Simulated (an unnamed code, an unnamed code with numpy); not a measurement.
## AlP: pressure against V/V0, fitted and tested on a withheld row

The database entry behind the starting cell differs from later determinations by our own check (0.1 to 0.3 % short, probably kX units), so it need not match the best structure at ambient conditions.

System: AlP, 1 Al and 1 P in the cell, space group F-43m. Cell as run: a = 3.854, b = 3.854, c = 3.854 Å, angles 60.0, 60.0, 60.0°, 2 atoms. From the study “AlP: band edges against volume”.

Method: DFT LDA, scalar-relativistic, plane waves, PAW (unnamed code). Settings shared by all rows: cutoff 420 eV, 8×8×8 k-mesh, Gaussian occupations. A parabola through the 4 points from -5.3 to 5.3 GPa with the conduction minimum at X gives a gap of 1.42 eV and a slope of -22 meV/GPa at zero pressure. Semilocal functionals usually give gaps that are too small, and light masses that are too light along with them. Without spin–orbit coupling the valence top is threefold; the coupling would split off one band and change the heavy-hole masses.

The table, with one value held back:

| V/V0 | pressure (GPa) |
| --- | --- |
| 0.85 | 18.81 |
| 0.9 | 10.51 |
| 0.94 | 5.26 |
| 0.97 | 1.98 |
| 1.03 | -3.24 |
| 1.06 | ? |

Q: What pressure should the row at V/V0 = 1.06 hold? Fit a suitable law to the other rows.

**Law.** The bulk modulus is B = −dP/d ln V, and it changes with volume, so the pressure is fitted as a parabola in u = ln(V/0.97). In symbols, P = c0 + c1 u + c2 u², with pressure in GPa.

**Fit.** Least squares on 5 rows gives c0 = 1.9332, c1 = -98.9326 and c2 = 217.383.

```
V/V0          u  computed     fit  computed − fit
0.85   -0.13206     18.81  18.789           0.021
 0.9  -0.074901     10.51  10.563          -0.053
0.94  -0.031416      5.26   5.256           0.004
0.97          0      1.98   1.933           0.047
1.03   0.060018     -3.24  -3.221          -0.019
```

At V = 0.97, where u = 0, the slope gives B = −dP/d ln V = 98.9 GPa. The fit crosses zero pressure at u = 0.0205, V = 0.9901.

**Prediction.** At V/V0 = 1.06, u = 0.088728, so the law predicts -5.134 GPa. The computed value is -5.30 GPa, 0.166 below the prediction (3.2 % of it). The row lies beyond the fitted rows, so this is an extrapolation. The miss is 4.9 times the rms residual of the fit, 0.034.

Measured cost of this study's runs, whether or not they are used above (unnamed code, LDA, AlP, 2 atoms, cutoff 420 eV), all on 4 threads of Arm Neoverse V2, shared host:

| run | k-mesh | dense mesh | runs | wall time |
| --- | --- | --- | --- | --- |
| SCF | 6×6×6 | – | 1 | 0.3 s |
| SCF | 8×8×8 | – | 7 | 0.34 to 0.46 s each |
| SCF, dense-mesh levels and bands, from a saved state | 8×8×8 | 14×14×14 | 1 | 1.3 s |
| SCF and states at listed k-points, from a saved state | 8×8×8 | – | 6 | 0.87 to 1.4 s each |
| SCF, dense-mesh levels and bands, from a saved state | 8×8×8 | 16×16×16 | 5 | 1.2 to 1.5 s each |

[Launcher and loader lines and one remark on files are left out of these logs.]

[Logs are printed without paths, hosts, clocks, repeated set-up lines and the standing remarks that a program may print on its own settings, such as how far it seeks lower states.]

[Hosts, paths, dates, database ids (printed as entryN), source tags and the programs' standing remarks are cut or masked in the printed files.]
